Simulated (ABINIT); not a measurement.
## BeSe (F-43m): G0W0 in ABINIT against the exchange cutoff

Aim: move the exchange cutoff of a G0W0 run on BeSe (F-43m) over a wide range.

Program: ABINIT 10.8.3. Level of theory: PBE and many-body steps on it, plane waves. Results are calculated unless marked as measured.

The database entry behind the starting cell differs from later determinations by our own check (about 1.3 % short), so it need not match the best structure at ambient conditions.

**1. Starting point**

It takes space group F-43m (No. 216, cubic). Conventional cell: a = 5.070 Å, b = 5.070 Å, c = 5.070 Å, α = 90.00°, β = 90.00°, γ = 90.00°. Be has 4 Se at 2.20 Å nearest. Se has 4 Be at 2.20 Å nearest. Farther neighbours and most contacts between anions are not listed.

The cell and positions come from the Crystallography Open Database and are kept as given unless a step says otherwise.

**2. Screening, 4×4×4 mesh, 28 bands, screening to 106.1 eV**

This step: ABINIT 10.8.3; RPA screening on PBE, plane waves, norm-conserving pseudopotentials.

The RPA dielectric matrix is built and inverted for each q.

File run.abi:

```
acell 3*1.0 Angstrom
rprim 
  -0.000000000000 2.535000000000 2.535000000000
  2.535000000000 0.000000000000 2.535000000000
  2.535000000000 2.535000000000 -0.000000000000
ntypat 2
znucl 4 34
natom 2
typat 1 2
xred 
  0.000000000000 0.000000000000 0.000000000000
  0.250000000000 0.250000000000 0.250000000000
pp_dirpath "pseudos"
pseudos "Be.upf, Se.upf"
ecut 39
ngkpt 4 4 4
nshiftk 1
shiftk 0 0 0
kptopt 1
chksymbreak 0
istwfk *1
occopt 1
irdwfk 1
optdriver 3
nband 28
ecuteps 3.9
inclvkb 2
awtr 1
symchi 1
indata_prefix "in"
outdata_prefix "out"
tmpdata_prefix "tmp"
```

Launch:

```
OMP_NUM_THREADS=1 mpirun -n 4 abinit run.abi > log
```

Output:

```text
.Version 10.8.3 of ABINIT. v10.8.2 released Aug 2026.

 Symmetries : space group F-4 3 m (#216); Bravais cF (face-center cubic)
[... echo of the input left out ...]
== DATASET  1 ==================================================================
-   mpi_nproc: 4, omp_nthreads: 1 (-1 if OMP is not activated)

--- !DatasetInfo
iteration_state: {dtset: 1, }
dimensions: {natom: 2, nkpt: 8, mband: 28, nsppol: 1, nspinor: 1, nspden: 1, mpw: 2637, }
cutoff_energies: {ecut:  39.0, pawecutdg:  -1.0, }
electrons: {nelect:   2.00000000E+01, charge:   0.00000000E+00, occopt:   1.00000000E+00, tsmear:   1.00000000E-02, }

 SCREENING: Calculation of the susceptibility and dielectric matrices

 Based on a program developped by R.W. Godby, V. Olevano, G. Onida, and L. Reining.
 Incorporated in ABINIT by V. Olevano, G.-M. Rignanese, and M. Torrent.
.Using double precision arithmetic ; gwpc =  8

[... cell and pseudopotentials left out ...]
--------------------------------------------------------------------------------

 ==== K-mesh for the wavefunctions ====
 Number of points in the irreducible wedge :     8
[... list of points left out ...]
 Together with 24 symmetry operations and time-reversal symmetry
 yields    64 points in the full Brillouin Zone.

 ==== Q-mesh for the screening function ====
 Number of points in the irreducible wedge :     8
[... list of points left out ...]
 Together with 24 symmetry operations and time-reversal symmetry
 yields    64 points in the full Brillouin Zone.

 setmesh: FFT mesh size selected  =    25x   25x   25
          total number of points  =        15625

 vcoul_init : cutoff-mode = AUXILIARY_FUNCTION
 q-points for optical limit:   1
     1)      0.000010    0.000020    0.000030

- screening: taking advantage of time-reversal symmetry
- Maximum band index for partially occupied states nbvw = 10
- Remaining bands to be divided among processors   nbcw = 18
- Number of bands treated by each node ~4

 Number of electrons calculated from density =   20.0000; Expected =   20.0000
 average of density, n =  0.090964
 r_s =    1.3794
 omega_plasma =   29.0931 [eV]

 calculating chi0 at frequencies [eV] :
  1    0.000000E+00    0.000000E+00
  2    0.000000E+00    2.909312E+01

--------------------------------------------------------------------------------
  q-point number  1        q = ( 0.000000, 0.000000, 0.000000) [r.l.u.]
--------------------------------------------------------------------------------
[... chi0 elements left out ...]
 For q-point:  0.000010 0.000020 0.000030
  dielectric constant =   6.9100
  dielectric constant without local fields =   7.8941

  Average fulfillment of the sum rule on Im[epsilon] for q-point    1 :     27.82  [%]
[... wings left out ...]
  q-point number  2        q = ( 0.250000, 0.000000, 0.000000) [r.l.u.]
--------------------------------------------------------------------------------
[... chi0 elements left out ...]
  Average fulfillment of the sum rule on Im[epsilon] for q-point    2 :     43.40  [%]

 [... 6 further q-points ...]
```

The job ended after 6.8 s (4 MPI ranks of Arm Neoverse N1, shared host; peak memory 0.41 GiB).

Numbers from this step:

```yaml
eps_infinity_with_local_fields_on_this_mesh_along_the_program_s_q_direction: 6.91
the_same_without_local_fields: 7.894
plasma_frequency: 29.09 eV
plane_waves_in_the_screening_matrix: 65
```

Local fields lower ε∞ by 12 %. On a Γ-centred mesh this coarse the value itself is usually too large, while a short band sum pulls it down.

**3. 3.9 Ha**

This step: G0W0 on PBE, plane waves, norm-conserving pseudopotentials.

Changes to run.abi since step 2:

```diff
@@ -23,8 +23,17 @@
 irdwfk 1
-optdriver 3
+optdriver 4
 nband 28
+gwcalctyp 0
+ecutsigx 3.9
+symsigma 1
+nkptgw 2
+kptgw 
+  0.0000000000 0.0000000000 0.0000000000
+  0.5000000000 0.5000000000 0.0000000000
+bdgw 
+  8 14
+  9 12
 ecuteps 3.9
-inclvkb 2
-awtr 1
-symchi 1
+irdscr 1
+ppmodel 1
 indata_prefix "in"
```

Output:

```text
.Version 10.8.3 of ABINIT. v10.8.2 released Aug 2026.

 Symmetries : space group F-4 3 m (#216); Bravais cF (face-center cubic)
[... echo of the input left out ...]
== DATASET  1 ==================================================================
-   mpi_nproc: 4, omp_nthreads: 1 (-1 if OMP is not activated)

--- !DatasetInfo
iteration_state: {dtset: 1, }
dimensions: {natom: 2, nkpt: 8, mband: 28, nsppol: 1, nspinor: 1, nspden: 1, mpw: 2637, }
cutoff_energies: {ecut:  39.0, pawecutdg:  -1.0, }
electrons: {nelect:   2.00000000E+01, charge:   0.00000000E+00, occopt:   1.00000000E+00, tsmear:   1.00000000E-02, }

 SIGMA: Calculation of the GW corrections

 Based on a program developped by R.W. Godby, V. Olevano, G. Onida, and L. Reining.
 Incorporated in ABINIT by V. Olevano, G.-M. Rignanese, and M. Torrent.
.Using double precision arithmetic ; gwpc =  8

[... cell and pseudopotentials left out ...]
--------------------------------------------------------------------------------

 ==== K-mesh for the wavefunctions ====
 Number of points in the irreducible wedge :     8
[... list of points left out ...]
 Together with 24 symmetry operations and time-reversal symmetry
 yields    64 points in the full Brillouin Zone.

 ==== Q-mesh for screening function ====
 Number of points in the irreducible wedge :     8
[... list of points left out ...]
 Together with 24 symmetry operations and time-reversal symmetry
 yields    64 points in the full Brillouin Zone.

 vcoul_init : cutoff-mode = AUXILIARY_FUNCTION
 q-points for optical limit:   1
     1)      0.000010    0.000020    0.000030
 setmesh: FFT mesh size selected  =    25x   25x   25
          total number of points  =        15625

 Number of electrons calculated from density =   20.0000; Expected =   20.0000
 average of density, n =  0.090964
 r_s =    1.3794
 omega_plasma =   29.0931 [eV]

 === KS Band Gaps ===
  >>>> For spin  1
   Minimum direct gap =   4.6980 [eV], located at k-point      :   0.0000  0.0000  0.0000
   Fundamental gap    =   2.5364 [eV], Top of valence bands at :   0.0000  0.0000  0.0000
                                       Bottom of conduction at :   0.5000  0.5000  0.0000
 SIGMA fundamental parameters:
 PLASMON POLE MODEL  1
 number of plane-waves for SigmaX                   65
 number of plane-waves for SigmaC and W             65
 number of plane-waves for wavefunctions          2637
 number of bands                                    28
 number of independent spin polarizations            1
 number of spinorial components                      1
 number of k-points in IBZ                           8
 number of q-points in IBZ                           8
 number of symmetry operations                      24
 number of k-points in BZ                           64
 number of q-points in BZ                           64
 number of frequencies for dSigma/dE                 9
 frequency step for dSigma/dE [eV]                0.25
 number of omega for Sigma on real axis              0
 max omega for Sigma on real axis  [eV]           0.00
 zcut for avoiding poles [eV]                     0.10

 EPSILON^-1 parameters (SCR file):
 dimension of the eps^-1 matrix on file             65
 dimension of the eps^-1 matrix used                65
 number of plane-waves for wavefunctions          2637
 number of bands                                    28
 number of q-points in IBZ                           8
 number of frequencies                               2
 number of real frequencies                          1
 number of imag frequencies                          1

 matrix elements of self-energy operator (all in [eV])

 Perturbative Calculation

--- !SelfEnergy_ee
iteration_state: {dtset: 1, }
kpoint     : [   0.000,    0.000,    0.000, ]
spin       : 1
KS_gap     :    4.698
QP_gap     :    7.093
Delta_QP_KS:    2.395
data: !SigmaeeData |
     Band     E0 <VxcDFT>   SigX SigC(E0)      Z dSigC/dE  Sig(E)    E-E0       E
        8   4.095 -14.348 -16.855   2.443   0.815  -0.227 -14.400  -0.052   4.042
        9   4.095 -14.348 -16.855   2.443   0.815  -0.227 -14.400  -0.052   4.042
       10   4.095 -14.348 -16.855   2.443   0.815  -0.227 -14.400  -0.052   4.042
       11   8.793 -12.390  -5.795  -3.745   0.822  -0.216 -10.047   2.343  11.136
       12   9.119 -10.924  -5.304  -3.648   0.818  -0.222  -9.310   1.614  10.733
       13   9.119 -10.924  -5.304  -3.648   0.818  -0.222  -9.310   1.614  10.733
       14   9.119 -10.924  -5.304  -3.648   0.818  -0.222  -9.310   1.614  10.733

--- !SelfEnergy_ee
iteration_state: {dtset: 1, }
kpoint     : [   0.500,    0.500,    0.000, ]
spin       : 1
KS_gap     :    5.347
QP_gap     :    6.848
Delta_QP_KS:    1.502
data: !SigmaeeData |
     Band     E0 <VxcDFT>   SigX SigC(E0)      Z dSigC/dE  Sig(E)    E-E0       E
        9   1.285 -12.815 -16.241   2.905   0.799  -0.252 -13.232  -0.417   0.868
       10   1.285 -12.815 -16.241   2.905   0.799  -0.252 -13.232  -0.417   0.868
       11   6.631  -9.438  -4.766  -3.366   0.831  -0.203  -8.353   1.085   7.716
       12   8.295 -10.266  -5.039  -3.467   0.826  -0.210  -8.811   1.455   9.749

== END DATASET(S) ==============================================================
================================================================================

 -outvars: echo values of variables after computation  --------
           etotal      0.0000000000E+00
            nband          28
             nkpt           8
          spgroup         216
 [... the other variables as echoed above ...]

 Calculation completed.
```

The job ended after 3.4 s (4 MPI ranks; peak memory 0.36 GiB; 13 s of CPU time).

This step gave:

```yaml
g0w0_gap_on_the_points_computed: 3.674 eV
starting_gap_on_the_mesh: 2.536 eV
k_of_the_valence_top: 0, 0, 0
k_of_the_conduction_bottom: 0.5, 0.5, 0
z_at_the_valence_top: 0.815
z_at_the_conduction_bottom: 0.831
least_direct_g0w0_gap_on_the_computed_points: 6.691 eV
```

**4. 7.8 Ha**

Changes to run.abi since step 3:

```diff
@@ -26,3 +26,3 @@
 gwcalctyp 0
-ecutsigx 3.9
+ecutsigx 7.8
 symsigma 1
```

Output:

```text
.Version 10.8.3 of ABINIT. v10.8.2 released Aug 2026.

 Symmetries : space group F-4 3 m (#216); Bravais cF (face-center cubic)
[... echo of the input left out ...]
== DATASET  1 ==================================================================
-   mpi_nproc: 4, omp_nthreads: 1 (-1 if OMP is not activated)

--- !DatasetInfo
iteration_state: {dtset: 1, }
dimensions: {natom: 2, nkpt: 8, mband: 28, nsppol: 1, nspinor: 1, nspden: 1, mpw: 2637, }
cutoff_energies: {ecut:  39.0, pawecutdg:  -1.0, }
electrons: {nelect:   2.00000000E+01, charge:   0.00000000E+00, occopt:   1.00000000E+00, tsmear:   1.00000000E-02, }

 SIGMA: Calculation of the GW corrections

 Based on a program developped by R.W. Godby, V. Olevano, G. Onida, and L. Reining.
 Incorporated in ABINIT by V. Olevano, G.-M. Rignanese, and M. Torrent.
.Using double precision arithmetic ; gwpc =  8

[... cell and pseudopotentials left out ...]
--------------------------------------------------------------------------------

 ==== K-mesh for the wavefunctions ====
 Number of points in the irreducible wedge :     8
[... list of points left out ...]
 Together with 24 symmetry operations and time-reversal symmetry
 yields    64 points in the full Brillouin Zone.

 ==== Q-mesh for screening function ====
 Number of points in the irreducible wedge :     8
[... list of points left out ...]
 Together with 24 symmetry operations and time-reversal symmetry
 yields    64 points in the full Brillouin Zone.

 vcoul_init : cutoff-mode = AUXILIARY_FUNCTION
 q-points for optical limit:   1
     1)      0.000010    0.000020    0.000030
 setmesh: FFT mesh size selected  =    27x   27x   27
          total number of points  =        19683

 Number of electrons calculated from density =   20.0000; Expected =   20.0000
[...]
number of omega for Sigma on real axis              0
 max omega for Sigma on real axis  [eV]           0.00
 zcut for avoiding poles [eV]                     0.10

 EPSILON^-1 parameters (SCR file):
 dimension of the eps^-1 matrix on file             65
 dimension of the eps^-1 matrix used                65
 number of plane-waves for wavefunctions          2637
 number of bands                                    28
 number of q-points in IBZ                           8
 number of frequencies                               2
 number of real frequencies                          1
 number of imag frequencies                          1

 matrix elements of self-energy operator (all in [eV])

 Perturbative Calculation

--- !SelfEnergy_ee
iteration_state: {dtset: 1, }
kpoint     : [   0.000,    0.000,    0.000, ]
spin       : 1
KS_gap     :    4.698
QP_gap     :    6.590
Delta_QP_KS:    1.892
data: !SigmaeeData |
     Band     E0 <VxcDFT>   SigX SigC(E0)      Z dSigC/dE  Sig(E)    E-E0       E
        8   4.095 -14.348 -17.705   2.443   0.815  -0.227 -15.094  -0.746   3.349
        9   4.095 -14.348 -17.705   2.443   0.815  -0.227 -15.094  -0.746   3.349
       10   4.095 -14.348 -17.705   2.443   0.815  -0.227 -15.094  -0.746   3.349
[...]
--- !SelfEnergy_ee
iteration_state: {dtset: 1, }
kpoint     : [   0.500,    0.500,    0.000, ]
spin       : 1
KS_gap     :    5.347
QP_gap     :    7.030
Delta_QP_KS:    1.683
data: !SigmaeeData |
     Band     E0 <VxcDFT>   SigX SigC(E0)      Z dSigC/dE  Sig(E)    E-E0       E
[...]
11   6.631  -9.438  -5.118  -3.366   0.831  -0.203  -8.645   0.793   7.424
       12   8.295 -10.266  -5.327  -3.467   0.826  -0.210  -9.050   1.216   9.511

== END DATASET(S) ==============================================================
================================================================================

 -outvars: echo values of variables after computation  --------
           etotal      0.0000000000E+00
            nband          28
             nkpt           8
          spgroup         216
 [... the other variables as echoed above ...]

 Calculation completed.
```

The job ended after 3.5 s (4 MPI ranks; peak memory 0.35 GiB).

This step gave:

| Item | Value |
| --- | --- |
| G0W0 gap on the points computed | 4.075 eV |
| starting gap on the mesh | 2.536 eV |
| k of the valence top | 0, 0, 0 |
| k of the conduction bottom | 0.5, 0.5, 0 |
| Z at the valence top | 0.815 |
| Z at the conduction bottom | 0.831 |
| least direct G0W0 gap on the computed points | 6.59 eV |

(Part 1 of 2 ends here.)

[Paths, hosts, dates, memory and timing lines, banners, echoed tables and standing remarks are left out of the program output.]

[Logs are printed without paths, hosts, clocks, repeated set-up lines and the standing remarks that a program may print on its own settings, such as how far it seeks lower states.]

[Runs of the session that timed out or met a known fault of the program may be left out.]

[Hosts, paths, dates, database ids (printed as entryN), source tags and the programs' standing remarks are cut or masked in the printed files.]

[G0W0 gaps are taken among the corrected bands and points alone; a level outside them can change the order at an edge.]

[Where the unnamed code stands beside ABINIT at settings called matched, ABINIT's density can come from a denser mesh and the files from another edition; pairs whose starting gaps differed by over 0.03 eV were left out, so agreement reads better than it is.]
